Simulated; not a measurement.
# Angle-resolved view of the (001) face of LiPd (8-atom slab), part 2 of 3

How far below the vacuum do the levels of the (001) face of LiPd (8-atom slab) lie, and where along the normal do they sit?

DFT, PBEsol, plane-wave PAW, default files, scalar-relativistic (the session's first sound run).

So far, work function, upper face (eV): step 2 (relaxation) 3.63.

### Step 3. Bands by layer

This is the main run. States are solved along the surface zone's path and weighed by where they lie along the normal, since photoemission sees the top layers.

input.yaml reads:

```yaml
crystal:
  lattice:
    - [2.7673, 0.0, 0.0]
    - [-1.38365, 2.3965520999, 0.0]
    - [0.0, 0.0, 27.4571]
  atoms:
    - { symbol: Li, position: [0.3333333333, 0.6666666667, 0.7593924657] }
    - { symbol: Pd, position: [0.0, 0.0, 0.6884669013] }
    - { symbol: Li, position: [0.3333333333, 0.6666666667, 0.6122668979] }
    - { symbol: Pd, position: [0.0, 0.0, 0.5373476329] }
    - { symbol: Li, position: [0.3333333333, 0.6666666667, 0.4618162226] }
    - { symbol: Pd, position: [0.0, 0.0, 0.38717126] }
    - { symbol: Li, position: [0.3333333333, 0.6666666667, 0.3119521] }
    - { symbol: Pd, position: [0.0, 0.0, 0.23673294] }
kpoints:
  mp_grid: { grid: [18, 18, 1] }
scf:
  occupations: { method: fermi_dirac, width: 0.05 }
  n_extra_bands: 8
hamiltonian:
  xc: pbesol
  pseudopotentials: { kind: paw }
output:
  forces: true
  write_potential: true
  volumetric_format: []
  efg: { contact_densities: true }
  dos:
    projected: true
    de: 0.05
    e_range: [-30, 12]
    method: { smearing: { sigma: 0.15, scheme: gaussian } }
  eigenstates:
    kpoints:
      - [0.33333333, 0.33333333, 0.0]
      - [0.31666667, 0.31666667, 0.0]
      - [0.3, 0.3, 0.0]
      - [0.28333333, 0.28333333, 0.0]
      - [0.26666667, 0.26666667, 0.0]
      - [0.25, 0.25, 0.0]
      # [... 40 more points ...]
      - [0.36666667, 0.26666667, 0.0]
      - [0.35, 0.3, 0.0]
    e_range: [-8.0, 4.0]
    unfold:
      supercell_matrix: [[1, 0, 0], [0, 1, 0], [0, 0, 1]]
      layers:
        axis: 3
        edges: [0.091051, 0.349562, 0.389036, 0.607089, 0.650366, 0.905074]
efield:
  axis: 3
  dipole_correction: true
```

The run is started by

```
dft run input.yaml --threads 4 --pin off --max-ram 12288MiB --backend cpu --events-out ev --progress --plain --runs-dir out
```

Numbers of over 12 decimals in the logs are rounded to 6 here.

What it wrote:

```text
[...]
Pd: output.efg is read without spin–orbit coupling, which moves field gradients at and beside such atoms by some per cent and up to a factor of two; PAW files take it under magnetization.noncollinear and magnetization.spin_orbit
[...]
Crystal: 8 atoms, lattice volume = 182.095 Å³
Basis set: ecut = 420 eV, 3571 PW (Γ), exchange–correlation on 40×40×384 points (8 copies of the dense FFT grid, shifted against one another)
Bands: 50, of which v1, the nominal top of the filled ones, is band 42 counted from 1 (41 counted from 0)
Symmetry: 6 space group operations
[...]
k-points: 37 of 324 (time reversal used)
[...]
SCF iter   1: F=—  HF=-28440.813750 eV  |F-HF|=—  |Δ(HF+E_count)|=         —  Δρ=1.65e-2  dr2=9.96e0  ethr=1.77e-3  p=0.090 e·Å  D=8.92e-2 V/Å  ΔV_dip=-2.45 eV  dr2_dipole=6.45e0  V_vac-E_F(+/−)=2.67/5.13 eV  ⟨swp⟩=10.1  Hψ=8123  notcnv=0  defer=4
[...]
SCF iter  10: F=-28440.607326 eV  HF=-28440.607326 eV  |F-HF|=2.39e-8  |Δ(HF+E_count)|=   1.46e-7  Δρ=2.46e-6  dr2=4.80e-8  ethr=1.19e-10  p=0.066 e·Å  D=6.53e-2 V/Å  ΔV_dip=-1.79 eV  dr2_dipole=1.15e-8  V_vac-E_F(+/−)=3.68/5.48 eV  ⟨swp⟩=17.8  Hψ=13380  notcnv=0
[...]
SCF 1 converged in 10 iterations: F = -28440.607326 eV  dr2 = 4.80e-8
[...]
NSCF: frozen V_eff on 48 k-points
efield: sawtooth ramp at fractional position 0.9481 (kept from the solve that this one continues, or follows in the run), width 0.1000; the density the first Hamiltonian is built on has a dipole p = 0.066 e·Å; the dipole correction subtracts the counter field D = 6.53e-2 V/Å, which shifts the + side's vacuum level by -1.79 eV against the − side's; the planar-averaged density in the ramp window peaks in size at 1.0e-4 e/Å³
[...]
SCF converged after 10 iterations
Free energy (F): -28440.607326 eV
[...]
Internal energy: -28440.578471 eV  (E = F + TS)
E sigma→0 (E₀):  -28440.592899 eV
Entropy (-TS):   -0.028855 eV (-3.607 meV/atom)
Fermi energy:    5.301526 eV
Dipole field:    D = 0.065434 V/Å  (p = 0.065848 e·Å, saw-weighted, corrected)
Work function:   Φ+ = 3.6823 eV (in doubt: plateau slope 1.1e-2 eV/Å)   Φ− = 5.4804 eV
[...]
--- Forces (eV/Å), atoms counted from 1 ---
  atom   1  Li     0.00000000     0.00000000    -0.01718615
  atom   2  Pd     0.00000000    -0.00000000     0.00864515
  atom   3  Li     0.00000000     0.00000000    -0.00190928
  atom   4  Pd     0.00000000    -0.00000000     0.00016910
  atom   5  Li     0.00000000     0.00000000     0.01052356
  atom   6  Pd     0.00000000    -0.00000000     0.12647383
  atom   7  Li     0.00000000    -0.00000000    -0.33398859
  atom   8  Pd     0.00000000    -0.00000000     0.20725821
  max |Σ_I F_I| component: 1.42e-5 eV/Å
--- PAW observables at the nuclei: V_zz in 10²¹ V/m², potentials from the cell's mean, atoms counted from 1 ---
  atom   1  Li V_zz =    -0.056259   η = 0.0000   by run symmetry: allowed
            electrostatic potential = -166.226223 V   contact ρ = 93.432784 e/Å³
  atom   2  Pd V_zz =   +11.689515   η = 0.0000   by run symmetry: allowed
            electrostatic potential = -7239.892252 V   contact ρ = 864363.044996 e/Å³
  atom   3  Li V_zz =    -0.211344   η = 0.0000   by run symmetry: allowed
            electrostatic potential = -166.943736 V   contact ρ = 93.319271 e/Å³
  atom   4  Pd V_zz =    +9.743076   η = 0.0000   by run symmetry: allowed
            electrostatic potential = -7239.938237 V   contact ρ = 864362.652538 e/Å³
  atom   5  Li V_zz =    -0.200060   η = 0.0000   by run symmetry: allowed
            electrostatic potential = -167.013448 V   contact ρ = 93.311509 e/Å³
  atom   6  Pd V_zz =    +8.610229   η = 0.0000   by run symmetry: allowed
            electrostatic potential = -7239.974409 V   contact ρ = 864362.953619 e/Å³
  atom   7  Li V_zz =    -0.183942   η = 0.0000   by run symmetry: allowed
            electrostatic potential = -167.370176 V   contact ρ = 93.265518 e/Å³
  atom   8  Pd V_zz =    -4.514404   η = 0.0000   by run symmetry: allowed
            electrostatic potential = -7240.486361 V   contact ρ = 864354.065151 e/Å³
--- Band table (eV; the first three rows and the last of 37) ---
  k-point 0: bands = [... 38 lower, 4.1380, 4.2323, 4.2323, 4.2770, 4.2770, 4.4477, 4.9846, 4.9846, ... 4 higher]
  k-point 1: bands = [... 38 lower, 4.0494, 4.1213, 4.1898, 4.2159, 4.2611, 4.7301, 4.8321, 4.9695, ... 4 higher]
  k-point 2: bands = [... 38 lower, 3.6425, 4.0735, 4.1687, 4.2155, 4.3416, 4.4130, 4.9263, 5.1966, ... 4 higher]
  k-point 36: bands = [... 38 lower, 3.4892, 4.2948, 8.3461, 8.5346, 8.7074, 9.0118, 9.0473, 9.3096, ... 4 higher]
```

Wall time 27 s (4 threads of Arm Neoverse V1, shared host); peak memory 0.74 GiB.

In the SCF lines HF is the Harris–Foulkes energy and dr2 the Hartree energy of the density residual, in eV; the loop may stop once dr2 is under the threshold and the program's other checks hold. Hψ counts applications of the Hamiltonian.

Numbers from this step:

```
free energy                                    : -28440.6073 eV
energy at zero smearing                        : -28440.5929 eV
smearing term TS                               : 0.02885 eV
Fermi energy                                   : 5.302 eV
zero of energy                                 : Fermi level
share of occupied states in no projected shell : 0.0482 of the occupied states in the window
DOS at the Fermi level                         : 3.443 states/eV/cell
work function, upper face                      : 3.686 eV
work function, lower face                      : 5.479 eV
```

A(k,E), total over k along the path and E. Zero: Fermi level.

Ten even steps from '0' (0.0 eV⁻¹) to '9' (12.9 eV⁻¹), each cell a mean:
```
021000000000000000000011111220
002100010010001000001001112100
001210000001110100010011231000
000120000100001000100112200000
000021000010111001001122100000
000002100101110100111333100000
000002211122322111113532310000
000001432223332221255311231000
111222365557775556754222234211
233233445442224455454344433532
655653224765456763431112235666
999764444567776556422322223589
875457886322222244432111111368
123556532222222223344322245631
000000121100000111222233333100
000000012111001122223333320000
000000001210101220000000000000
000000000122223100000000000000
000000000001110000000000000000
000000000000000000000000000000
000000000000000000000000000000
000000000000000000000000000000
```
Columns: k along the path (Å⁻¹) from 0 to 3.58; rows upwards: E (eV) from -7.7 to 2.86.

A(k,E), top over k along the path and E. Zero: Fermi level.

Ten even steps from '0' (0.01 eV⁻¹) to '9' (4.05 eV⁻¹), each cell a mean:
```
130000000000000000000011110231
012000010000000000000001002300
002200001000000100000000132000
000210000100001000000111310000
000021000011111000011023100000
000012210001110000110121000000
000002121010001012101532300000
000000202321211321024200120000
000000143467776433533000012000
000113344122222124354444423210
233442112542123541221111235542
788642222467777545312222222467
974246786321112345421100000169
125667522222222222233211123641
000000120000000000111223334100
000000012000000013223333320000
000000001200000220000000000000
000000000132123100000000000000
000000000001210000000000000000
000000000000000000000000000000
000000000000000000000000000000
000000000000000000000000000000
```
Columns: k along the path (Å⁻¹) from 0 to 3.58; rows upwards: E (eV) from -7.7 to 2.86.

A(k,E), middle over k along the path and E. Zero: Fermi level.

Ten even steps from '_' (0.01 eV⁻¹) to '@' (6.11 eV⁻¹), each cell a mean:
```
__....__________________________________________......::..__
____::..__________________________________________..::______
______::______________________________..______....::________
______....__________________________..______..::::__________
________::______________..________..________::..____________
__________::______..__________..__________..::::____________
__________....______..______..__________::++::::--__________
____________::______..::--::..________--==..______::________
____________::++======******========**++--..........::______
......::--==--::==::--......--::--==::==----========--==::..
::--++++--::....--++==::::::==++++::--::..........::==++==::
@@%%**++==::::----==++######**++++**==................--**@@
####++==++####**++--::........::------::....__________::**##
__..--++++++==::..::::::::::::::::::::--------------==++::__
____________..::__________________..::::..........----______
______________..::______________::::....::--------::________
________________..::..______..::..__________________________
____________________::--::--::..____________________________
______________________......________________________________
____________________________________________________________
____________________________________________________________
____________________________________________________________
```
Columns: k along the path (Å⁻¹) from 0 to 3.58; rows upwards: E (eV) from -7.7 to 2.86.

A(k,E), bottom over k along the path and E. Zero: Fermi level.

Ten even steps from '_' (0.01 eV⁻¹) to '@' (4.99 eV⁻¹), each cell a mean:
```
____..____________..__________..____________......__..______
______..____________..______..______________....__..________
________..____________::::::________________......__________
________..________________________________....______________
__________..______________________________......____________
__________....________......____________::--::::::__________
____________::....::--++**++--::::....----..______::________
..........::--++::::--::::::--::::--++**==------------......
::::--==++==::::++--..______..--==++--::::--------==++**--::
--++**--......--======::::::--++==----::..__________..--++--
@@++::--====--::::--++**##**++==--==--....__________....==@@
::==++++==++++==--::..................::--::::..::::----==::
____..::::::--::........................__............--..__
______________..::______________..::----::..____..::::______
________________..::__________..::______..::----::..________
__________________..::::..::::..____________________________
______________________..::..________________________________
____________________________________________________________
____________________________________________________________
____________________________________________________________
____________________________________________________________
____________________________________________________________
```
Columns: k along the path (Å⁻¹) from 0 to 3.58; rows upwards: E (eV) from -7.7 to 2.86.

Peaks of A(k,E) at the labelled points: for each region the eleven nearest the zero at most, each over 6 % of that point's highest, and the highest may be left out; weight and spread sum the levels within three half widths or 0.3 eV, so near peaks share levels. Peaks of the spectral function, the first 40 of 96 rows:

| point | weight on | E (eV) | A (1/eV) | weight near the peak | rms spread of levels (eV) |
| --- | --- | --- | --- | --- | --- |
| K | total | -2.88 | 19.98 | 11 | 0.134 |
| K | total | -2.48 | 8.191 | 6 | 0.197 |
| K | total | -2.26 | 10.29 | 6 | 0.168 |
| K | total | -2.02 | 9.04 | 5 | 0.158 |
| K | total | -1 | 3.467 | 1 | 0 |
| K | top | -3.06 | 5.607 | 3.419 | 0.145 |
| K | top | -2.92 | 5.813 | 3.294 | 0.13 |
| K | top | -2.5 | 2.047 | 0.852 | 0.12 |
| K | top | -2.2 | 1.57 | 0.762 | 0.142 |
| K | top | -1.82 | 0.639 | 0.137 | 0 |
| K | middle | -2.84 | 9.799 | 5.456 | 0.131 |
| K | middle | -2.2 | 1.804 | 0.815 | 0.14 |
| K | middle | -1.82 | 2.266 | 0.63 | 0.016 |
| K | bottom | -2.82 | 0.742 | 0.186 | 0.074 |
| K | bottom | -2.28 | 6.516 | 4.015 | 0.144 |
| K | bottom | -2.02 | 7.038 | 3.091 | 0.125 |
| K | bottom | -1 | 3.03 | 0.923 | 0 |
| Γ | total | -3.58 | 4.098 | 2 | 0.123 |
| Γ | total | -3.14 | 4.176 | 1 | 0 |
| Γ | total | -2.56 | 18.92 | 7 | 0.068 |
| Γ | total | -2.08 | 8.058 | 3 | 0.133 |
| Γ | total | -1.8 | 4.824 | 3 | 0.133 |
| Γ | total | -1.06 | 16.05 | 7 | 0.097 |
| Γ | total | -0.32 | 7.138 | 2 | 0 |
| Γ | total | 0.04 | 3.926 | 1 | 0 |
| Γ | total | 0.8 | 3.426 | 1 | 0 |
| Γ | total | 1.62 | 3.309 | 1 | 0 |
| Γ | top | -5.92 | 2.021 | 0.826 | 0.071 |
| Γ | top | -3.82 | 1.456 | 0.71 | 0.123 |
| Γ | top | -3.58 | 1.317 | 0.71 | 0.123 |
| Γ | top | -3.14 | 0.967 | 0.202 | 0 |
| Γ | top | -2.6 | 6.495 | 2.116 | 0.051 |
| Γ | top | -1.78 | 1.526 | 0.391 | 0 |
| Γ | top | -1.16 | 6.386 | 1.969 | 0.013 |
| Γ | top | 0.06 | 1.401 | 0.413 | 0 |
| Γ | top | 0.8 | 1.256 | 0.38 | 0 |
| Γ | middle | -5.76 | 2.358 | 1.457 | 0.126 |
| Γ | middle | -5.62 | 2.63 | 1.096 | 0.079 |
| Γ | middle | -3.82 | 1.767 | 0.834 | 0.122 |
| Γ | middle | -3.58 | 1.557 | 0.834 | 0.122 |

The DOS has structure finer than the step of the table below, so its rows give means over 0.5 eV, whole bins alone (the curve runs from -7.72 to 3.27 eV). Peaks (eV: height): total -3.52: 14.0, -2.42: 13.8; Pd 4d -3.52: 12.8, -2.42: 12.4; Li 2s -4.33: 0.890, -3.42: 1.04, 0.68: 1.22, 1.38: 1.15; Pd 5p* 2.17: 1.11, 2.77: 1.44; Li 2p* 2.17: 1.10, 2.77: 1.44.

* holds the states left over by the projection beside any projected weight of its own, shared among the starred shells. Table of DOS by E, zero at the Fermi level; means over each step; values in states/eV/cell:

| E (eV) | total | Pd 4d | Li 2s | Pd 5p* | Li 2p* | Pd 5s |
| --- | --- | --- | --- | --- | --- | --- |
| -6.5 | 6.6e-5 | 0 | 4.5e-5 | 3.1e-6 | 3.0e-6 | 4.9e-6 |
| -6.0 | 0.119 | 0.0198 | 0.0770 | 0.00721 | 0.00701 | 0.00798 |
| -5.5 | 0.636 | 0.136 | 0.349 | 0.0601 | 0.0583 | 0.0319 |
| -5.0 | 1.000 | 0.307 | 0.472 | 0.0942 | 0.0905 | 0.0359 |
| -4.5 | 4.37 | 3.24 | 0.746 | 0.167 | 0.160 | 0.0567 |
| -4.0 | 6.54 | 5.60 | 0.604 | 0.156 | 0.146 | 0.0368 |
| -3.5 | 12.2 | 11.1 | 0.905 | 0.131 | 0.113 | 0.0212 |
| -3.0 | 10.3 | 8.98 | 0.944 | 0.171 | 0.154 | 0.0153 |
| -2.5 | 13.1 | 11.8 | 0.734 | 0.282 | 0.266 | 0.0117 |
| -2.0 | 11.9 | 10.8 | 0.440 | 0.329 | 0.318 | 0.00909 |
| -1.5 | 12.1 | 11.2 | 0.434 | 0.237 | 0.228 | 0.00533 |
| -1.0 | 8.83 | 7.89 | 0.457 | 0.237 | 0.232 | 0.00631 |
| -0.5 | 5.01 | 3.98 | 0.587 | 0.223 | 0.218 | 0.00462 |
| 0.0 | 3.13 | 1.90 | 0.709 | 0.260 | 0.256 | 0.00486 |
| 0.5 | 2.54 | 0.813 | 0.949 | 0.389 | 0.386 | 0.00494 |
| 1.0 | 2.66 | 0.507 | 0.904 | 0.622 | 0.619 | 0.00462 |
| 1.5 | 3.04 | 0.426 | 0.940 | 0.836 | 0.834 | 0.00352 |
| 2.0 | 2.92 | 0.283 | 0.615 | 1.01 | 1.01 | 0.00272 |
| 2.5 | 2.53 | 0.161 | 0.341 | 1.01 | 1.01 | 0.00164 |
| 3.0 | 2.27 | 0.125 | 0.220 | 0.964 | 0.963 | 0.00119 |

Sums over each group's atoms; a table of it gives point samples, which can step over narrow peaks. DOS of the group against E, zero at the Fermi level; 7 of 10 lines; values in states/eV:

| E (eV) | other layers: Pd 4d | middle: Pd 4d | layer 2: Pd 4d | layer 3: Li 2s | layer 1: Li 2s | middle: Li 2s | other layers: Li 2s |
| --- | --- | --- | --- | --- | --- | --- | --- |
| -6.5 | 0 | 0 | 0 | 0 | 0 | 0 | 0 |
| -6.0 | 0.00237 | 0.00354 | 0.00926 | 0.0308 | 0.0117 | 0.0169 | 0.00331 |
| -5.5 | 0.0470 | 0.0467 | 0.0494 | 0.110 | 0.0607 | 0.119 | 0.0587 |
| -5.0 | 0.0840 | 0.0705 | 0.0886 | 0.143 | 0.0760 | 0.144 | 0.0921 |
| -4.5 | 1.16 | 1.15 | 1.32 | 0.258 | 0.126 | 0.216 | 0.182 |
| -4.0 | 2.13 | 1.39 | 1.70 | 0.150 | 0.0755 | 0.148 | 0.190 |
| -3.5 | 4.96 | 3.74 | 3.45 | 0.274 | 0.149 | 0.308 | 0.229 |
| -3.0 | 4.11 | 2.09 | 2.34 | 0.223 | 0.259 | 0.175 | 0.301 |
| -2.5 | 5.67 | 2.89 | 3.36 | 0.158 | 0.182 | 0.217 | 0.203 |
| -2.0 | 5.08 | 3.11 | 2.51 | 0.0944 | 0.106 | 0.0932 | 0.145 |
| -1.5 | 5.71 | 2.91 | 2.57 | 0.112 | 0.0846 | 0.128 | 0.153 |
| -1.0 | 5.85 | 1.09 | 0.847 | 0.0837 | 0.138 | 0.0695 | 0.148 |
| -0.5 | 2.79 | 0.487 | 0.477 | 0.126 | 0.236 | 0.117 | 0.107 |
| 0.0 | 1.10 | 0.455 | 0.428 | 0.180 | 0.300 | 0.153 | 0.131 |
| 0.5 | 0.409 | 0.146 | 0.250 | 0.228 | 0.353 | 0.236 | 0.156 |
| 1.0 | 0.240 | 0.133 | 0.0980 | 0.259 | 0.280 | 0.183 | 0.151 |
| 1.5 | 0.188 | 0.139 | 0.109 | 0.250 | 0.220 | 0.307 | 0.196 |
| 2.0 | 0.156 | 0.0546 | 0.0681 | 0.103 | 0.145 | 0.126 | 0.230 |
| 2.5 | 0.0741 | 0.0323 | 0.0296 | 0.0564 | 0.0407 | 0.105 | 0.0737 |
| 3.0 | 0.0716 | 0.0288 | 0.0235 | 0.0346 | 0.0328 | 0.0579 | 0.0843 |

(Continued in part 3 of 3.)

[Logs are printed without paths, hosts, clocks, repeated set-up lines and the standing remarks that a program may print on its own settings, such as how far it seeks lower states.]

[Hosts, paths, dates, database ids (printed as entryN), source tags and the programs' standing remarks are cut or masked in the printed files.]

[Maps of the electrostatic potential energy from the program leave out the sawtooth potential of an applied field or a dipole correction, so their vacuum need not be flat; work functions include it.]
